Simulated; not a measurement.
**V_O (F centre) (+1) in a 32-atom cell of CaO (Fm-3m)**

One charge state (+1) of a vacancy in CaO (Fm-3m), run in a cell of 32 host atoms with 1 O taken out.

Method: plane-wave PAW DFT, PBE; relaxation and single points of a defect supercell at fixed charge in a uniform background.

### 1. Set-up

The cell holds 31 atoms: 16 Ca and 15 O. Cell: a = 8.367 Å, b = 8.367 Å, c = 8.367 Å, α = 109.5°, β = 109.5°, γ = 109.5°. It derives from CaO (space group Fm-3m). Nearest the centre at fractional (0.500, 0.500, 0.500): Ca7 at 2.42 Å, Ca6 at 2.42 Å, Ca12 at 2.42 Å, Ca10 at 2.42 Å, Ca16 at 2.42 Å, Ca15 at 2.42 Å, O30 at 3.42 Å, O31 at 3.42 Å. The cell carries charge +1.

The host's dielectric constants go in as inputs: 3.79 for the electrons alone, 16.73 with the ions, from a response run on this crystal (DFPT, PBE) at that run's own cell.

The cell's shortest repeat is 8.4 Å.

Spin is on, and the cell's moment is fixed at 1 μB.

### 2. Geometry, PBE

Random displacements of about 0.05 Å break the site symmetry at the start, so that the relaxation can reach a distorted minimum if there is one. Forces are taken at the zone centre alone. The cell holds 1 electron fewer than the neutral one, with a uniform background that keeps it neutral on the whole. The electron count is odd, so at least one spin is unpaired; this run locks the moment at 1 μB.

qp1_M1.relax_smeared/input.yaml reads:

```yaml
crystal:
  lattice:
    - [-4.83068807, 4.83068807, 4.83068807]
    - [4.83068807, -4.83068807, 4.83068807]
    - [4.83068807, 4.83068807, -4.83068807]
  atoms:
    - { symbol: Ca, position: [0.0, 0.0, 0.0] }
    - { symbol: Ca, position: [0.0, 0.25, 0.75] }
    - { symbol: Ca, position: [0.0, 0.5, 0.5] }
    - { symbol: Ca, position: [0.0, 0.75, 0.25] }
    - { symbol: Ca, position: [0.25, 0.0, 0.75] }
    - { symbol: Ca, position: [0.25, 0.25, 0.5] }
    - { symbol: Ca, position: [0.25, 0.5, 0.25] }
    - { symbol: Ca, position: [0.25, 0.75, 0.0] }
    - { symbol: Ca, position: [0.5, 0.0, 0.5] }
    - { symbol: Ca, position: [0.5, 0.25, 0.25] }
    - { symbol: Ca, position: [0.5, 0.5, 0.0] }
    - { symbol: Ca, position: [0.5, 0.75, 0.75] }
    - { symbol: Ca, position: [0.75, 0.0, 0.25] }
    - { symbol: Ca, position: [0.75, 0.25, 0.0] }
    - { symbol: Ca, position: [0.75, 0.5, 0.75] }
    - { symbol: Ca, position: [0.75, 0.75, 0.5] }
    - { symbol: O, position: [0.0, 0.0, 0.5] }
    - { symbol: O, position: [0.0, 0.25, 0.25] }
    - { symbol: O, position: [0.0, 0.5, 0.0] }
    - { symbol: O, position: [0.0, 0.75, 0.75] }
    - { symbol: O, position: [0.25, 0.0, 0.25] }
    - { symbol: O, position: [0.25, 0.25, 0.0] }
    - { symbol: O, position: [0.25, 0.5, 0.75] }
    - { symbol: O, position: [0.25, 0.75, 0.5] }
    - { symbol: O, position: [0.5, 0.0, 0.0] }
    - { symbol: O, position: [0.5, 0.25, 0.75] }
    - { symbol: O, position: [0.5, 0.5, 0.5] }
    - { symbol: O, position: [0.5, 0.75, 0.25] }
    - { symbol: O, position: [0.75, 0.0, 0.75] }
    - { symbol: O, position: [0.75, 0.25, 0.5] }
    - { symbol: O, position: [0.75, 0.5, 0.25] }
    - { symbol: O, position: [0.75, 0.75, 0.0] }
  supercell: [1, 1, 1]
  defects: [{ vacancy: 26 }]
total_charge: 1
basis:
  ecutwfc: 420
  xc_grid: 2
hamiltonian:
  xc: pbe
kpoints:
  mp_grid: { grid: [1, 1, 1] }
magnetization:
  spin_polarized: true
  initial_magnetization: 1
  spin_locking: { lock_magnetization: hard }
scf:
  occupations: { method: fermi_dirac, width: 0.01 }
  max_iter: 80
output:
  forces: true
  charged_corrections: { epsilon: 3.79, static_epsilon: 16.73 }
relax:
  f_tol: 0.01
  max_steps: 80
  random_displacement: { amplitude: 0.05, seed: 7 }
checkpoint:
  write: "../qp1_M1.relax_smeared.run"
  compress: false
  write_wavefunctions: true
  write_every: 100000
```

Run with:

```bash
dft run input.yaml --threads 4 --pin off --max-ram 7536MiB --backend cpu --events-out ev --progress --plain --runs-dir out
```

Numbers of over 12 decimals in the logs are rounded to 6 here.

The program printed:

```text
[... repeated set-up lines and file paths are left out, and long positions are rounded to six places ...]
Engine: dft, x86_64-unknown-linux-gnu
Pseudopotentials: kind: paw
Pseudopotential: Ca, paw, valence charge 10, recommended cutoff 420 eV (normal), Ca.paw
Pseudopotential: O, paw, valence charge 6, recommended cutoff 420 eV (normal), O.paw
Functional definition: PBE
  parameter kappa = 0.804
  parameter beta = 0.066725
  exchange = pbe_x(kappa = kappa, mu = beta*pi^2/3)
  correlation = pbe_c(beta = beta)
Crystal: 31 atoms, lattice volume = 450.907 Å³
Basis set: ecut = 420 eV, 8781 PW (Γ), exchange–correlation on 120×120×120 points (8 copies of the dense FFT grid, shifted against one another)
Bands: 156, of which v1, the nominal top of the filled ones, is band 125 counted from 1 (124 counted from 0)
Symmetry: 1 space group operations
k-points: 1
Non-local potential: Ca, projectors of the file, l = 0: 3, l = 1: 2, l = 2: 2
Non-local potential: O, projectors of the file, l = 0: 2, l = 1: 2, l = 2: 1
PAW form: soft (Blöchl's): semilocal exchange-correlation on the pseudo side does not see the compensation charge
PAW one-centre angular grid: Ca, 110 points (default); XC on 64 Gauss nodes
PAW one-centre angular grid: O, 110 points (default); XC on 64 Gauss nodes
Initial density: superposition of atomic densities (chi_scale 0.1, normalization cell, long waves kept (reshape's long-wave potential 0.24 eV rms))
Starting moments: Σ|m| = 1 μB on 31 of 31 sites
Initial wavefunctions: pseudopotential atomic-orbital guess
Functional: x = pbe(κ = 0.804, μ = 0.219515), c = pbe(β = 0.066725)
SCF iter   1: F=—  HF=-37651.063001 eV  |F-HF|=—  |Δ(HF+E_count)|=         —  Δρ=5.48e-2 (↑5.08e-2 ↓5.48e-2)  dr2=5.45e1  dr2_m=2.83e-2  M=1.000 μB ∫|m|=1.021 μB  β_m=0.30  ethr=3.10e-3  ⟨swp⟩=10.0  Hψ=1586  notcnv=0  defer=22
preconditioner: auto → Resta (q_TF=auto, 2.471 Å⁻¹)  ε∞=3.4  [insulator: Δε(μ)=1.870 eV  Ē_g=16.585 eV  σ=0.010 eV  W_gap=0.50  n_scr=134 (ndim 8)  ℏωp=25.8 eV  f_vac=0.000  D(μ)=58.63/eV (n_scr^D=886)  ε∞_Penn≈3.4]
spin=Collinear: Resta preconditioning applied to the charge; magnetization (m = ρ↑ − ρ↓) channel mixes plain (no charge-response kernel on spin).
SCF iter   2: F=—  HF=-37641.606502 eV  |F-HF|=—  |Δ(HF+E_count)|=    9.46e0  Δρ=2.01e-2 (↑1.80e-2 ↓2.01e-2)  dr2=7.46e0  dr2_m=6.84e-2  M=1.000 μB ∫|m|=1.045 μB  β_m=0.33  ethr=3.10e-3  ⟨swp⟩=3.0  Hψ=596  notcnv=0  defer=48
SCF iter   3: F=—  HF=-37640.495081 eV  |F-HF|=—  |Δ(HF+E_count)|=    1.11e0  Δρ=1.33e-2 (↑1.19e-2 ↓1.33e-2)  dr2=3.32e0  dr2_m=3.41e-2  M=1.000 μB ∫|m|=1.042 μB  β_m=0.64  ethr=3.00e-3  ⟨swp⟩=2.0  Hψ=372  notcnv=0  defer=52
SCF iter   4: F=—  HF=-37640.350028 eV  |F-HF|=—  |Δ(HF+E_count)|=   1.45e-1  Δρ=4.26e-3 (↑4.19e-3 ↓4.26e-3)  dr2=2.72e-1  dr2_m=8.01e-4  M=1.000 μB ∫|m|=1.037 μB  β_m=0.67  ethr=1.33e-3  ⟨swp⟩=3.0  Hψ=525  notcnv=0  defer=52
SCF iter   5: F=—  HF=-37640.396194 eV  |F-HF|=—  |Δ(HF+E_count)|=   4.62e-2  Δρ=2.40e-3 (↑2.39e-3 ↓2.40e-3)  dr2=9.35e-2  dr2_m=1.29e-4  M=1.000 μB ∫|m|=1.041 μB  β_m=0.63  ethr=1.09e-4  ⟨swp⟩=3.0  Hψ=444  notcnv=0  defer=52
SCF iter   6: F=—  HF=-37640.401280 eV  |F-HF|=—  |Δ(HF+E_count)|=   5.09e-3  Δρ=4.21e-4 (↑3.72e-4 ↓4.21e-4)  dr2=3.04e-3  dr2_m=1.53e-5  M=1.000 μB ∫|m|=1.042 μB  β_m=0.81  ethr=3.76e-5  ⟨swp⟩=2.5  Hψ=440  notcnv=0  defer=52
SCF iter   7: F=—  HF=-37640.403839 eV  |F-HF|=—  |Δ(HF+E_count)|=   2.56e-3  Δρ=1.61e-4 (↑1.61e-4 ↓1.54e-4)  dr2=3.27e-4  dr2_m=1.78e-6  M=1.000 μB ∫|m|=1.042 μB  β_m=0.83  ethr=1.22e-6  ⟨swp⟩=2.5  Hψ=521  notcnv=0  defer=52
SCF iter   8: F=—  HF=-37640.405083 eV  |F-HF|=—  |Δ(HF+E_count)|=   1.24e-3  Δρ=1.34e-4 (↑1.34e-4 ↓1.33e-4)  dr2=2.72e-4  dr2_m=1.41e-7  M=1.000 μB ∫|m|=1.043 μB  β_m=0.65  ethr=1.31e-7  ⟨swp⟩=2.0  Hψ=429  notcnv=0  defer=52
SCF iter   9: F=—  HF=-37640.405041 eV  |F-HF|=—  |Δ(HF+E_count)|=   4.12e-5  Δρ=4.83e-5 (↑4.83e-5 ↓4.79e-5)  dr2=3.57e-5  dr2_m=3.69e-8  M=1.000 μB ∫|m|=1.043 μB  β_m=0.82  ethr=1.09e-7  ⟨swp⟩=2.0  Hψ=375  notcnv=0  defer=52
SCF iter  10: F=-37640.405036 eV  HF=-37640.405038 eV  |F-HF|=1.64e-6  |Δ(HF+E_count)|=   3.79e-6  Δρ=1.23e-5 (↑1.23e-5 ↓1.23e-5)  dr2=2.32e-6  dr2_m=3.09e-9  M=1.000 μB ∫|m|=1.043 μB  ethr=1.00e-9  ⟨swp⟩=2.5  Hψ=912  notcnv=0
SCF 1 converged in 10 iterations: F = -37640.405036 eV  dr2 = 2.32e-6
  greatest PAW one-centre occupation: 0.995 electrons in one spin orbital (limit 2), on the Ca atom at site 14 (counted from 0), in its partial waves of l = 0
relax step   1: F+E_penalty+E_count = -37640.40503595 eV  Δ(F+E_penalty+E_count) = +0.000e0 eV  max|allowed force component| = 1.897e0 eV/Å  Δτ_max = 0.0000 Å  (10 SCF iters, dr2 threshold 2.50e-6 eV, accepted)
[... the SCF cycles and remarks between the steps are left out from here to the last step ...]
relax step   2: F+E_penalty+E_count = -37641.21934124 eV  Δ(F+E_penalty+E_count) = -8.143e-1 eV  max|allowed force component| = 7.388e-1 eV/Å  Δτ_max = 0.1949 Å  (7 SCF iters, dr2 threshold 1.00e-4 eV, accepted)
relax step   3: F+E_penalty+E_count = -37641.36391042 eV  Δ(F+E_penalty+E_count) = -1.446e-1 eV  max|allowed force component| = 1.529e-2 eV/Å  Δτ_max = 0.0643 Å  (6 SCF iters, dr2 threshold 3.41e-5 eV, accepted)
relax step   4: F+E_penalty+E_count = -37641.36391567 eV  Δ(F+E_penalty+E_count) = -5.251e-6 eV  max|allowed force component| = 1.519e-2 eV/Å  Δτ_max = 0.0000 Å  (4 SCF iters, accepted)
SCF iter   1: F=—  HF=-37641.363241 eV  |F-HF|=—  |Δ(HF+E_count)|=         —  Δρ=1.57e-4 (↑1.57e-4 ↓1.56e-4)  dr2=4.08e-4  dr2_m=5.67e-7  M=1.000 μB ∫|m|=1.036 μB  β_m=0.30  ethr=3.37e-6  ⟨swp⟩=5.5  Hψ=751  notcnv=0  defer=52
SCF iter   2: F=—  HF=-37641.363199 eV  |F-HF|=—  |Δ(HF+E_count)|=   4.18e-5  Δρ=1.08e-4 (↑1.08e-4 ↓1.07e-4)  dr2=1.99e-4  dr2_m=2.97e-7  M=1.000 μB ∫|m|=1.036 μB  β_m=0.62  ethr=1.64e-7  ⟨swp⟩=1.0  Hψ=360  notcnv=0  defer=52
SCF iter   3: F=—  HF=-37641.363157 eV  |F-HF|=—  |Δ(HF+E_count)|=   4.22e-5  Δρ=2.93e-5 (↑2.93e-5 ↓2.89e-5)  dr2=1.28e-5  dr2_m=9.08e-9  M=1.000 μB ∫|m|=1.036 μB  β_m=0.61  ethr=7.98e-8  ⟨swp⟩=2.0  Hψ=466  notcnv=0  defer=52
SCF iter   4: F=—  HF=-37641.364293 eV  |F-HF|=—  |Δ(HF+E_count)|=   1.14e-3  Δρ=1.21e-5 (↑1.21e-5 ↓1.19e-5)  dr2=2.07e-6  dr2_m=1.25e-9  M=1.000 μB ∫|m|=1.036 μB  β_m=0.60  ethr=5.15e-9  ⟨swp⟩=2.0  Hψ=381  notcnv=0  defer=52
SCF iter   5: F=—  HF=-37641.364294 eV  |F-HF|=—  |Δ(HF+E_count)|=   4.41e-8  Δρ=2.90e-6 (↑2.90e-6 ↓2.88e-6)  dr2=1.02e-7  dr2_m=2.15e-10  M=1.000 μB ∫|m|=1.036 μB  β_m=0.74  ethr=8.31e-10  ⟨swp⟩=2.0  Hψ=370  notcnv=0  defer=52
SCF iter   6: F=-37641.364294 eV  HF=-37641.364294 eV  |F-HF|=5.46e-10  |Δ(HF+E_count)|=   1.05e-7  Δρ=1.02e-6 (↑1.02e-6 ↓1.01e-6)  dr2=1.38e-8  dr2_m=1.09e-11  M=1.000 μB ∫|m|=1.036 μB  ethr=4.02e-11  ⟨swp⟩=3.0  Hψ=805  notcnv=0
SCF 5 converged in 6 iterations: F = -37641.364294 eV  dr2 = 1.38e-8
relax step   5: F+E_penalty+E_count = -37641.36429364 eV  Δ(F+E_penalty+E_count) = -3.780e-4 eV  max|allowed force component| = 4.576e-4 eV/Å  Δτ_max = 0.0043 Å  (6 SCF iters, accepted)
NSCF: frozen V_eff on 1 k-points
the band table was solved once a step of the walk had ended and its energy, with any forces and stress, was formed, with the checks that follow a solve (1495 applications of the Hamiltonian). They found nothing against the state; [...]
SCF converged after 6 iterations
Stability checked in part: among states of this total moment the steps that led to this state did not find it unstable. No probe was made; neither looks for a lower state of another moment (fixed_total_moment; see scf.lower_state_search)
Magnetization: 1.0000 μB (125.0000 up, 124.0000 down)
Absolute magnetization: 1.0384 μB (∫|ρ↑−ρ↓|, with the PAW one-centre terms)
Spin contamination: 0.0014 ħ² per cell (⟨S²⟩ above its minimum at these occupations)
Per-site moments (μB) at R_I (Å): [(0.000160662, 0.996301), (0.000884913, 0.996318), (0.000160713, 0.996312), [... 28 left out ...]
Free energy (F): -37641.364294 eV
Harris-Foulkes:  -37641.364294 eV  (|F-HF|=5.46e-10)
Internal energy: -37641.364294 eV  (E = F + TS)
E sigma→0 (E₀):  -37641.364294 eV
Fermi energy:    9.569470 (↑ 9.986614, ↓ 8.825704) eV
--- Per-component energies (eV) ---
  E_band       = -1705.329939
  E_kinetic    = 7106.045816
  E_local      = -14693.891862  (includes V_loc(G=0)·N_el)
  E_nonlocal   = 1733.679364
  E_hartree    = 4948.506762
  E_xc         = -3327.684523
  E_vxc        = -4184.692252  (∫ρ·V_xc dr)
  E_paw        = -16101.385168  (= ΣΔE_a)
  E_vpaw       = -1563.517654  (= ΣTr[D̂ρ^β])
  E_aug_tail   = 0.035895  (compensation charges beyond the density's cutoff)
  E_ewald      = -17306.670576
  E_smearing   = -0.000000  (= −TS)
  E_closure    = -0.000000  (closes the sum)
  E_deformation_potential = 18.672084  (in the stress; not in F)
  Σ components = -37641.364294   (vs F -37641.364294, Δ=0.00e0)
--- Forces (eV/Å), atoms counted from 1 ---
  atom   1  Ca     0.00018531     0.00005979    -0.00014994
  atom   2  Ca     0.00031610     0.00011948    -0.00003009
  atom   3  Ca     0.00023761     0.00000925    -0.00000519
  atom   4  Ca    -0.00001716    -0.00022056    -0.00019295
  atom   5  Ca     0.00024097     0.00003000    -0.00024674
  atom   6  Ca     0.00010528    -0.00000334    -0.00026312
  atom   7  Ca     0.00040990     0.00001370     0.00002440
  atom   8  Ca     0.00015977    -0.00012309    -0.00017146
  atom   9  Ca     0.00008180     0.00003153    -0.00021234
  atom  10  Ca    -0.00011903    -0.00027295    -0.00016364
  atom  11  Ca     0.00018088    -0.00008660     0.00007736
  atom  12  Ca     0.00009838     0.00023382    -0.00005153
  atom  13  Ca     0.00044522     0.00001455    -0.00007180
  atom  14  Ca     0.00008053    -0.00000311     0.00008898
  atom  15  Ca    -0.00006525    -0.00017744    -0.00009352
  atom  16  Ca     0.00024961     0.00001558    -0.00009053
  atom  17  O      0.00020551    -0.00017609    -0.00000505
  atom  18  O     -0.00023210     0.00031880     0.00027712
  atom  19  O     -0.00019579     0.00009444    -0.00003003
  atom  20  O     -0.00029574    -0.00010631     0.00033826
  atom  21  O     -0.00009432     0.00010295     0.00006991
  atom  22  O     -0.00021497     0.00037114     0.00022370
  atom  23  O     -0.00019544     0.00002990     0.00000177
  atom  24  O     -0.00019917    -0.00012995     0.00020951
  atom  25  O     -0.00004072     0.00011850    -0.00009663
  atom  26  O     -0.00045580    -0.00006701     0.00024378
  atom  27  O     -0.00016422     0.00021935     0.00019630
  atom  28  O     -0.00023274    -0.00006097    -0.00014231
  atom  29  O      0.00006761    -0.00018846     0.00005134
  atom  30  O     -0.00019883    -0.00004788     0.00010031
  atom  31  O     -0.00028829    -0.00012351     0.00009048
  max |Σ_I F_I| component: 5.49e-5 eV/Å
--- Charged-cell corrections in eV (Makov–Payne, q = +1.000 e, ε = 16.730) ---
  F (periodic)     = -37641.364294  (uncorrected; the corrections below are reported, never added to it)
  E_corr1          = +0.162105  (monopole, q²α_M/2εL)
  F Makov-Payne    = -37641.202188  (F + E_corr1; no measured alignment; for a localised charge, not one spread in a band: unchecked)
  no potential alignment in this run, which stands beside a crystal: run the host's input off dft write-host-input, and read the two finished runs by dft place-levels (neither reads a slab, a wire or a sheet, whose cell leaves a vacuum)
--- Band table (eV) ---
  k-point 0 ↑: bands = ["-30.3729", "-30.3155", "-30.3155", "-30.3154", [... 148 left out ...] "14.6452", "14.7084", "14.7085", "15.0558"]
  k-point 0 ↓: bands = ["-30.3576", "-30.2934", "-30.2933", "-30.2886", [... 148 left out ...] "14.6798", "14.7182", "14.7182", "15.0778"]
--- Relaxed structure (5 steps of the walk, 5 accepted, 0 SCFs on fresh bases) ---
  F+E_penalty+E_count = -37641.36429364 eV   max|allowed force component| = 4.576e-4 eV/Å
  atoms:
    - { symbol: Ca, position: [-0.001598, -0.000143, 6.464101020362402e-5] }
    - { symbol: Ca, position: [-0.001602, 0.249854, 0.750060] }
    - { symbol: Ca, position: [-0.001602, 0.499853, 0.500068] }
    - { symbol: Ca, position: [-0.001587, 0.749863, 0.250077] }
    - { symbol: Ca, position: [0.248404, -0.000142, 0.750067] }
    - { symbol: Ca, position: [0.237040, 0.238498, 0.500068] }
    - { symbol: Ca, position: [0.237031, 0.499848, 0.238695] }
    - { symbol: Ca, position: [0.248406, 0.749858, 6.847224797940088e-5] }
    - { symbol: Ca, position: [0.498405, -0.000139, 0.500069] }
    - { symbol: Ca, position: [0.498409, 0.238497, 0.238713] }
    - { symbol: Ca, position: [0.498399, 0.499853, 6.990868376214536e-5] }
    - { symbol: Ca, position: [0.498397, 0.761223, 0.761427] }
    - { symbol: Ca, position: [0.748402, -0.000153, 0.250057] }
    - { symbol: Ca, position: [0.748400, 0.249856, 6.916387433852922e-5] }
    - { symbol: Ca, position: [0.759771, 0.499864, 0.761446] }
    - { symbol: Ca, position: [0.759767, 0.761220, 0.500066] }
    - { symbol: O, position: [-0.001595, -0.000144, 0.500070] }
    - { symbol: O, position: [0.001302, 0.251318, 0.251533] }
    - { symbol: O, position: [-0.001601, 0.499864, 7.550047680571215e-5] }
    - { symbol: O, position: [-0.004533, 0.748397, 0.748621] }
    - { symbol: O, position: [0.249861, 0.002789, 0.251539] }
    - { symbol: O, position: [0.249846, 0.251318, 0.002993] }
    - { symbol: O, position: [0.249859, 0.499866, 0.748615] }
    - { symbol: O, position: [0.249857, 0.748398, 0.500081] }
    - { symbol: O, position: [0.498398, -0.000139, 6.909608629221409e-5] }
    - { symbol: O, position: [0.498391, 0.251324, 0.748624] }
    - { symbol: O, position: [0.498386, 0.748398, 0.251535] }
    - { symbol: O, position: [0.746941, -0.003052, 0.748617] }
    - { symbol: O, position: [0.746938, 0.251315, 0.500077] }
    - { symbol: O, position: [0.746936, 0.499864, 0.251542] }
    - { symbol: O, position: [0.746937, 0.748402, -0.002837] }
```

Run time: 6.4 s. Hardware: 4 threads of AMD EPYC 9R45 (Zen 5), shared host; peak memory 0.82 GiB.

Relaxation path:

```tsv
step	energy less that of the first step (eV)	largest force component (eV/Å)
1	0.0000	1.8972
2	-0.8143	0.7388
3	-0.9589	0.0153
4	-0.9589	0.0152
5	-0.9593	0.0005
```

The atoms that moved most (Å, from the sites as typed, ahead of the random displacement, the mean shift of all atoms taken out):

```tsv
atom	dx	dy	dz	length
Ca15	0.000	0.110	0.000	0.110
Ca16	0.000	0.000	0.110	0.110
Ca7	0.000	-0.110	0.000	0.110
Ca10	-0.110	0.000	0.000	0.110
Ca12	0.110	0.000	0.000	0.110
Ca6	0.000	0.000	-0.110	0.110
O30	0.014	0.000	-0.014	0.020
O20	0.000	-0.014	-0.014	0.020
```

The relaxed structure:

```xyz
31
Lattice="-4.8307 4.8307 4.8307 4.8307 -4.8307 4.8307 4.8307 4.8307 -4.8307" Properties=species:S:1:pos:R:3 pbc="T T T"
Ca    0.0073   -0.0067   -0.0087
Ca    4.8380    2.4086   -2.4241
Ca    4.8380   -0.0067   -0.0088
Ca    4.8381   -2.4220    2.4066
Ca    2.4227    4.8240   -2.4241
Ca    2.4227    2.4086   -0.1185
Ca    2.4226   -0.1165    2.4066
Ca    2.4227   -2.4220    4.8220
Ca    0.0074    4.8240   -0.0087
Ca   -0.1024    2.4087    2.4066
Ca    0.0074   -0.0067    4.8219
Ca    4.9478    2.4086    2.4066
Ca   -2.4081    4.8240    2.4066
Ca   -2.4080    2.4086    4.8219
Ca    2.4228    4.9338    2.4066
Ca    2.4227    2.4086    4.9318
O     2.4227    2.4087   -2.4241
O     2.4228    0.0073    0.0053
O     2.4228   -2.4221    2.4066
O     7.2535   -0.0208   -0.0230
O     0.0216    2.4086    0.0054
O     0.0216    0.0073    2.4065
O     4.8240    2.4086    0.0054
O     4.8240    0.0074    2.4065
O    -2.4079    2.4086    2.4066
O     2.4229    4.8099    0.0053
O     2.4228    0.0074    4.8077
O    -0.0066    7.2393   -0.0228
O     0.0215    4.8099    2.4065
O     0.0216    2.4086    4.8078
O    -0.0066   -0.0208    7.2372
```

The largest force component ends at 0.0005 eV/Å, within the tolerance of 0.01 eV/Å. The energy fell by 0.96 eV, counted from the randomly displaced start.

Neighbours of the ideal centre at the end:

```tsv
atom	distance (Å)
Ca16	2.516
Ca10	2.518
Ca15	2.519
Ca7	2.532
Ca12	2.533
Ca6	2.534
O30	3.384
O20	3.385
O29	3.386
O27	3.394
O28	3.395
O22	3.395
O31	3.396
O21	3.397
O26	3.397
O24	3.406
```

[end of part 1 of 2]

[Logs are printed without paths, hosts, clocks, repeated set-up lines and the standing remarks that a program may print on its own settings, such as how far it seeks lower states.]

[Hosts, paths, dates, database ids (printed as entryN), source tags and the programs' standing remarks are cut or masked in the printed files.]

[A defect's name tells the site on which it was built; relaxed atoms can leave that site.]

[For some hosts the program warned that the k-mesh of the response run may be too coarse for force constants and the static dielectric constant; such warnings are not shown here.]
